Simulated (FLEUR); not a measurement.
**Collinear magnetic orders of SrMn2P2 with FLEUR**

A self-consistent run ends on one state, which hangs on the start. Several orders of SrMn2P2 are started in FLEUR and their energies compared.

Calculated with FLEUR MaX-R8.1; LDA (VWN); all-electron FLAPW, Dirac cores, scalar-relativistic bands.

This is a report of a sequence of runs, with most program output left out.

## (1) Set-up

It takes space group P-3m1 (No. 164, trigonal). Conventional cell: a = 3.852 Å, b = 3.852 Å, c = 7.126 Å, α = 90.00°, β = 90.00°, γ = 120.00°. Sr has 6 P at 3.06 Å nearest. Mn has 4 P at 2.27 to 2.32 Å nearest. Nearest to P lie 4 Mn at 2.27 to 2.32 Å and 3 Sr at 3.06 Å. Farther neighbours are not listed.

As a file:

```xyz
5
Lattice="3.8517 0.0000 0.0000 -1.9259 3.3357 0.0000 0.0000 0.0000 7.1257" Properties=species:S:1:pos:R:3 pbc="T T T"
Sr    0.0000    0.0000    0.0000
Mn    1.9259    1.1119    2.7632
Mn    0.0000    2.2238    4.3626
P     1.9259    1.1119    5.0304
P     0.0000    2.2238    2.0954
```

The settings of this session are cheaper than careful work needs (see the inputs), so it shows what such settings give, not the properties of the crystal.

The cell comes from a database of computed structures and need not be the stable phase.

## (2) Start 1: ferro ++

The parallel start comes first: it shows whether parallel moments hold.

inpgen writes inp.xml from crystal.txt; cutoffs, mixing, functional, smearing and local orbitals are then set in the file. The k list default-1 (kpts.xml, not shown) is a Γ-centred 6×6×6 mesh; where the ranks do not divide the number of points, some are split in two of half the weight.

inp.xml reads:

```
<?xml version="1.0" encoding="UTF-8" standalone="no"?>
<fleurInput fleurInputVersion="0.39">
   <comment>
      SrMn2P2
   </comment>
   <calculationSetup>
      <cutoffs Kmax="4.4" Gmax="13.2" GmaxXC="13.2" numbands="0"/>
      <scfLoop itmax="90" minDistance="0.00002" maxIterBroyd="15" imix="Anderson" alpha="0.05" precondParam="0.5" spinf="2.0" sdNocoIR="T"/>
      <coreElectrons ctail="T" frcor="F" kcrel="0" coretail_lmax="0"/>
      <xcFunctional name="vwn" relativisticCorrections="F"/>
      <magnetism jspins="2"/>
      <soc l_soc="F" theta="0.0" phi="0.0" spav="F"/>
      <expertModes spex="0" secvar="F"/>
      <geometryOptimization l_f="F" forcealpha="1.0" forcemix="BFGS" epsdisp="0.00001" epsforce="0.00001"/>
      <ldaU l_linMix="F" mixParam="0.05" spinf="1.0"/>
   </calculationSetup>
   <cell>
      <bzIntegration valenceElectrons="50.0" mode="hist" fermiSmearingEnergy="0.00183747">
         <kPointListSelection listName="default-1"/>
         <xi:include xmlns:xi="http://www.w3.org/2001/XInclude" href="kpts.xml"> </xi:include>
      </bzIntegration>
      <xi:include xmlns:xi="http://www.w3.org/2001/XInclude" href="sym.xml"> </xi:include>
      <bulkLattice scale="1.0">
         <bravaisMatrix>
            <row-1>    7.2787079598246507     0.0000000000000000     0.0000000000000000</row-1>
            <row-2>   -3.6393539799028765     6.3035459999352748     0.0000000000000000</row-2>
            <row-3>    0.0000000000000000     0.0000000000000000    13.4657102631900738</row-3>
         </bravaisMatrix>
      </bulkLattice>
   </cell>
   <atomSpecies>
      <species name="Strontium (Sr)" element="Sr" atomicNumber="38">
         <mtSphere radius="2.8" gridPoints="925" logIncrement="0.014"/>
         <atomicCutoffs lmax="12" lnonsphr="8"/>
         <electronConfig flipSpins="F">
            <coreConfig>(1s1/2) (2s1/2) (2p1/2) (2p3/2) (3s1/2) (3p1/2) (3p3/2) (3d3/2) (3d5/2)</coreConfig>
            <valenceConfig>(4s1/2) (4p1/2) (4p3/2) (5s1/2)</valenceConfig>
         </electronConfig>
         <energyParameters s="5" p="5" d="4" f="4"/>
         <lo type="SCLO" l="0" n="4" eDeriv="0"/>
         <lo type="SCLO" l="1" n="4" eDeriv="0"/>
      </species>
      <species name="Manganese 3.500" element="Mn" atomicNumber="25">
         <mtSphere radius="2.53" gridPoints="837" logIncrement="0.015"/>
         <atomicCutoffs lmax="12" lnonsphr="8"/>
         <electronConfig flipSpins="F">
            <coreConfig>(1s1/2) (2s1/2) (2p1/2) (2p3/2)</coreConfig>
            <valenceConfig>(3s1/2) (3p1/2) (3p3/2) (4s1/2) (3d3/2) (3d5/2)</valenceConfig>
            <stateOccupation state="(3d3/2)" spinUp="1.25" spinDown="0.75"/>
            <stateOccupation state="(3d5/2)" spinUp="3.0" spinDown="0.0"/>
         </electronConfig>
         <energyParameters s="4" p="4" d="3" f="4"/>
         <lo type="SCLO" l="0" n="3" eDeriv="0"/>
         <lo type="SCLO" l="1" n="3" eDeriv="0"/>
      </species>
      <species name="Phosphorous (P)" element="P" atomicNumber="15">
         <mtSphere radius="1.65" gridPoints="547" logIncrement="0.021"/>
         <atomicCutoffs lmax="12" lnonsphr="8"/>
         <electronConfig flipSpins="F">
            <coreConfig>(1s1/2) (2s1/2) (2p1/2) (2p3/2)</coreConfig>
            <valenceConfig>(3s1/2) (3p1/2) (3p3/2)</valenceConfig>
            <stateOccupation state="(3p1/2)" spinUp="0.500000" spinDown="0.500000"/>
            <stateOccupation state="(3p3/2)" spinUp="1.000000" spinDown="1.000000"/>
         </electronConfig>
         <energyParameters s="3" p="3" d="3" f="4"/>
      </species>
   </atomSpecies>
   <atomGroups>
      <atomGroup species="Strontium (Sr)">
         <relPos label="                   1">.0000000000 .0000000000 .0000000000</relPos>
         <force calculate="T" relaxXYZ="TTT"/>
      </atomGroup>
      <atomGroup species="Manganese 3.500">
         <relPos label="                   2">-1.000/3.000 1.000/3.000 .3877740000</relPos>
         <relPos label="                   3">1.000/3.000 -1.000/3.000 -.3877740000</relPos>
         <force calculate="T" relaxXYZ="TTT"/>
      </atomGroup>
      <atomGroup species="Phosphorous (P)">
         <relPos label="                   4">-1.000/3.000 1.000/3.000 -.2940590000</relPos>
         <relPos label="                   5">1.000/3.000 -1.000/3.000 .2940590000</relPos>
         <force calculate="T" relaxXYZ="TTT"/>
      </atomGroup>
   </atomGroups>
   <output dos="F" band="F" slice="F">
      <bandDOS minEnergy="-.5*Htr" maxEnergy="0.5*Htr" sigma="0.015" storeEVData="T"/>
      <plotting iplot="0" polar="F">
         <plot TwoD="T" vec1="  1.0  0.0  0.0" vec2="  0.0  1.0  0.0" vec3="  0.0  0.0  1.0" zero="  0.0  0.0  0.0" file="plot"/>
      </plotting>
      <moessbauerParams electricFieldGradient="F" isomerShift="F" coreHyperfine="F" valenceHyperfine="F"/>
   </output>
</fleurInput>
```

crystal.txt reads:

```
SrMn2P2
&input film=F cartesian=F /
3.85172637721  0.00000000000  0.00000000000
-1.92586318860  3.33569289109  0.00000000000
0.00000000000  0.00000000000  7.12574700000
1.8897261246
1.0 1.0 1.0

5
38 0.00000000000  0.00000000000  0.00000000000
25 0.66666666667  0.33333333333  0.38777400000 : 3.500
25 0.33333333333  0.66666666667  0.61222600000 : 3.500
15 0.66666666667  0.33333333333  0.70594100000
15 0.33333333333  0.66666666667  0.29405900000

&kpt div1=6 div2=6 div3=6 gamma=T /
```

On the command line:

```console
$ OMP_NUM_THREADS=1 inpgen -f crystal.txt > inpgen.log  # inp.xml is then edited as shown
$ OMP_NUM_THREADS=1 mpirun -n 4 fleur_MPI > fleur.log
```

The job ended after 2.1 min (4 MPI ranks of Intel Xeon 6975P-C (Granite Rapids), shared host; peak memory 0.53 GiB).

Spin moment in the muffin-tin sphere by atom:

| atom | spin moment in the muffin-tin sphere (μB) |
| --- | --- |
| Sr1 | -0.01 |
| Mn2 | 1.87 |
| Mn3 | 1.87 |
| P4 | -0.05 |
| P5 | -0.05 |

Read from the output:

| Quantity | Value |
| --- | --- |
| free energy | -167933.8820 eV |
| program's band gap on this mesh (in a metal only a level spacing) | 0.002453 eV |
| magnetization | 3.599 μB |
| final state | ferromagnetic |

After 27 cycles the largest moment stands at 1.87 μB.

## (3) Start 2: antiferro +-

Reversing part of the moments tests the sign of the couplings between them.

Changes to inp.xml since step 2:

```diff
@@ -55,2 +55,15 @@
       </species>
+      <species name="Manganese -3.500" element="Mn" atomicNumber="25">
+         <mtSphere radius="2.53" gridPoints="837" logIncrement="0.015"/>
+         <atomicCutoffs lmax="12" lnonsphr="8"/>
+         <electronConfig flipSpins="F">
+            <coreConfig>(1s1/2) (2s1/2) (2p1/2) (2p3/2)</coreConfig>
+            <valenceConfig>(3s1/2) (3p1/2) (3p3/2) (4s1/2) (3d3/2) (3d5/2)</valenceConfig>
+            <stateOccupation state="(3d3/2)" spinUp="0.75" spinDown="1.25"/>
+            <stateOccupation state="(3d5/2)" spinUp="0.0" spinDown="3.0"/>
+         </electronConfig>
+         <energyParameters s="4" p="4" d="3" f="4"/>
+         <lo type="SCLO" l="0" n="3" eDeriv="0"/>
+         <lo type="SCLO" l="1" n="3" eDeriv="0"/>
+      </species>
       <species name="Phosphorous (P)" element="P" atomicNumber="15">
@@ -74,2 +87,5 @@
          <relPos label="                   2">-1.000/3.000 1.000/3.000 .3877740000</relPos>
+         <force calculate="T" relaxXYZ="TTT"/>
+      </atomGroup>
+      <atomGroup species="Manganese -3.500">
          <relPos label="                   3">1.000/3.000 -1.000/3.000 -.3877740000</relPos>
@@ -79,2 +95,5 @@
          <relPos label="                   4">-1.000/3.000 1.000/3.000 -.2940590000</relPos>
+         <force calculate="T" relaxXYZ="TTT"/>
+      </atomGroup>
+      <atomGroup species="Phosphorous (P)">
          <relPos label="                   5">1.000/3.000 -1.000/3.000 .2940590000</relPos>
```

Changes to crystal.txt since step 2:

```diff
@@ -11,3 +11,3 @@
 25 0.66666666667  0.33333333333  0.38777400000 : 3.500
-25 0.33333333333  0.66666666667  0.61222600000 : 3.500
+25 0.33333333333  0.66666666667  0.61222600000 : -3.500
 15 0.66666666667  0.33333333333  0.70594100000
```

Elapsed: 4.4 min, on 4 MPI ranks; peak memory 0.69 GiB; 18 min of CPU time.

Spin moment in the muffin-tin sphere by atom:

| atom | spin moment in the muffin-tin sphere (μB) |
| --- | --- |
| Sr1 | 0.00 |
| Mn2 | 2.42 |
| Mn3 | -2.42 |
| P4 | 0.02 |
| P5 | -0.02 |

This step gave:

```yaml
free_energy: -167933.8978 eV
program_s_band_gap_on_this_mesh_in_a_metal_only_a_level_spacing: 1.00e-10 eV
magnetization: 0 μB
final_state: antiferromagnetic
```

It lies 7.87 meV a seeded atom under the first start, and its largest moment is 2.42 μB against 1.87 μB.

## (4) Start 3: no spin polarisation

A spinless run gives the zero against which the gain from the moments is read.

Changes to inp.xml since step 3:

```diff
@@ -10,3 +10,3 @@
       <xcFunctional name="vwn" relativisticCorrections="F"/>
-      <magnetism jspins="2"/>
+      <magnetism jspins="1"/>
       <soc l_soc="F" theta="0.0" phi="0.0" spav="F"/>
@@ -42,3 +42,3 @@
       </species>
-      <species name="Manganese 3.500" element="Mn" atomicNumber="25">
+      <species name="Manganese (Mn)" element="Mn" atomicNumber="25">
          <mtSphere radius="2.53" gridPoints="837" logIncrement="0.015"/>
@@ -48,17 +48,4 @@
             <valenceConfig>(3s1/2) (3p1/2) (3p3/2) (4s1/2) (3d3/2) (3d5/2)</valenceConfig>
-            <stateOccupation state="(3d3/2)" spinUp="1.25" spinDown="0.75"/>
-            <stateOccupation state="(3d5/2)" spinUp="3.0" spinDown="0.0"/>
-         </electronConfig>
-         <energyParameters s="4" p="4" d="3" f="4"/>
-         <lo type="SCLO" l="0" n="3" eDeriv="0"/>
-         <lo type="SCLO" l="1" n="3" eDeriv="0"/>
-      </species>
-      <species name="Manganese -3.500" element="Mn" atomicNumber="25">
-         <mtSphere radius="2.53" gridPoints="837" logIncrement="0.015"/>
-         <atomicCutoffs lmax="12" lnonsphr="8"/>
-         <electronConfig flipSpins="F">
-            <coreConfig>(1s1/2) (2s1/2) (2p1/2) (2p3/2)</coreConfig>
-            <valenceConfig>(3s1/2) (3p1/2) (3p3/2) (4s1/2) (3d3/2) (3d5/2)</valenceConfig>
-            <stateOccupation state="(3d3/2)" spinUp="0.75" spinDown="1.25"/>
-            <stateOccupation state="(3d5/2)" spinUp="0.0" spinDown="3.0"/>
+            <stateOccupation state="(3d3/2)" spinUp="1.000000" spinDown="1.000000"/>
+            <stateOccupation state="(3d5/2)" spinUp="1.500000" spinDown="1.500000"/>
          </electronConfig>
@@ -85,7 +72,4 @@
       </atomGroup>
-      <atomGroup species="Manganese 3.500">
+      <atomGroup species="Manganese (Mn)">
          <relPos label="                   2">-1.000/3.000 1.000/3.000 .3877740000</relPos>
-         <force calculate="T" relaxXYZ="TTT"/>
-      </atomGroup>
-      <atomGroup species="Manganese -3.500">
          <relPos label="                   3">1.000/3.000 -1.000/3.000 -.3877740000</relPos>
@@ -95,5 +79,2 @@
          <relPos label="                   4">-1.000/3.000 1.000/3.000 -.2940590000</relPos>
-         <force calculate="T" relaxXYZ="TTT"/>
-      </atomGroup>
-      <atomGroup species="Phosphorous (P)">
          <relPos label="                   5">1.000/3.000 -1.000/3.000 .2940590000</relPos>
```

Changes to crystal.txt since step 3:

```diff
@@ -10,4 +10,4 @@
 38 0.00000000000  0.00000000000  0.00000000000
-25 0.66666666667  0.33333333333  0.38777400000 : 3.500
-25 0.33333333333  0.66666666667  0.61222600000 : -3.500
+25 0.66666666667  0.33333333333  0.38777400000
+25 0.33333333333  0.66666666667  0.61222600000
 15 0.66666666667  0.33333333333  0.70594100000
```

Run time: 50 s. Hardware: 4 MPI ranks; peak memory 0.42 GiB.

This step gave:

```yaml
free_energy: -167933.5900 eV
program_s_band_gap_on_this_mesh_in_a_metal_only_a_level_spacing: 0.006010 eV
final_state: non-magnetic (no spin polarisation)
```

It lies 146 meV a seeded atom over the first start.

## (5) An attempt with other settings

An input with a fault is tried, to see how the program answers.

Changes to inp.xml since step 2:

```diff
@@ -7,3 +7,3 @@
       <cutoffs Kmax="4.4" Gmax="13.2" GmaxXC="13.2" numbands="0"/>
-      <scfLoop itmax="90" minDistance="0.00002" maxIterBroyd="15" imix="Anderson" alpha="0.05" precondParam="0.5" spinf="2.0" sdNocoIR="T"/>
+      <scfLoop itmax="60" minDistance="0.00002" maxIterBroyd="15" imix="straight" alpha="0.003" precondParam="0.5" spinf="2.0" sdNocoIR="T"/>
       <coreElectrons ctail="T" frcor="F" kcrel="0" coretail_lmax="0"/>
```

crystal.txt is that of step 2.

Elapsed: 4 min, on 4 MPI ranks; peak memory 0.48 GiB.

The run was cut off at its time limit.

The fault in the input: linear mixing far too weak.

After 51 cycles the density distance stands at 13 me/bohr³, falling at every cycle, but slowly.

Each cycle moves so little that the limit comes first; a mixer with history is the cure.

## (6) Energies of the orders

Free energies are divided by the number of seeded atoms.

Orders:

| start | final state | typed order kept | energy over the lowest (meV a seeded atom) | largest sphere moment (μB) | net moment (μB a primitive cell) | mesh matched | CPU time (s) |
| --- | --- | --- | --- | --- | --- | --- | --- |
| ferro ++ | ferromagnetic | yes | 7.87 | 1.874 | 3.599 | yes | 513.1 |
| antiferro +- | antiferromagnetic | yes | 0 | 2.418 | 0 | yes | 1051 |
| no spin polarisation | non-magnetic | - | 153.9 | 0 | 0 | yes | 200.1 |

## (7) What came out

| Item | Value |
| --- | --- |
| lowest state found | antiferromagnetic (typed antiferro +-) |
| largest site spin moment | 2.42 μB |
| next finished state | ferromagnetic, 7.87 meV a seeded atom higher |
| energy gained by spin polarisation | 154 meV a seeded atom |

In words: The lowest state found is antiferromagnetic, reached from the start antiferro +-, with moments up to 2.42 μB. The next finished state costs 7.9 meV a seeded atom. Only 3 starts were tried; other patterns of signs, canted and longer-period orders were not.

[Logs and program files are shortened in this print: banners, set-up blocks, solver, clock and traceback lines can be left out without a mark of their own.]

[Logs are printed without paths, hosts, clocks, repeated set-up lines and the standing remarks that a program may print on its own settings, such as how far it seeks lower states.]

[Hosts, paths, dates, database ids (printed as entryN), source tags and the programs' standing remarks are cut or masked in the printed files.]

[Where a cell is said to come from a database of computed structures, the database is the Materials Project.]
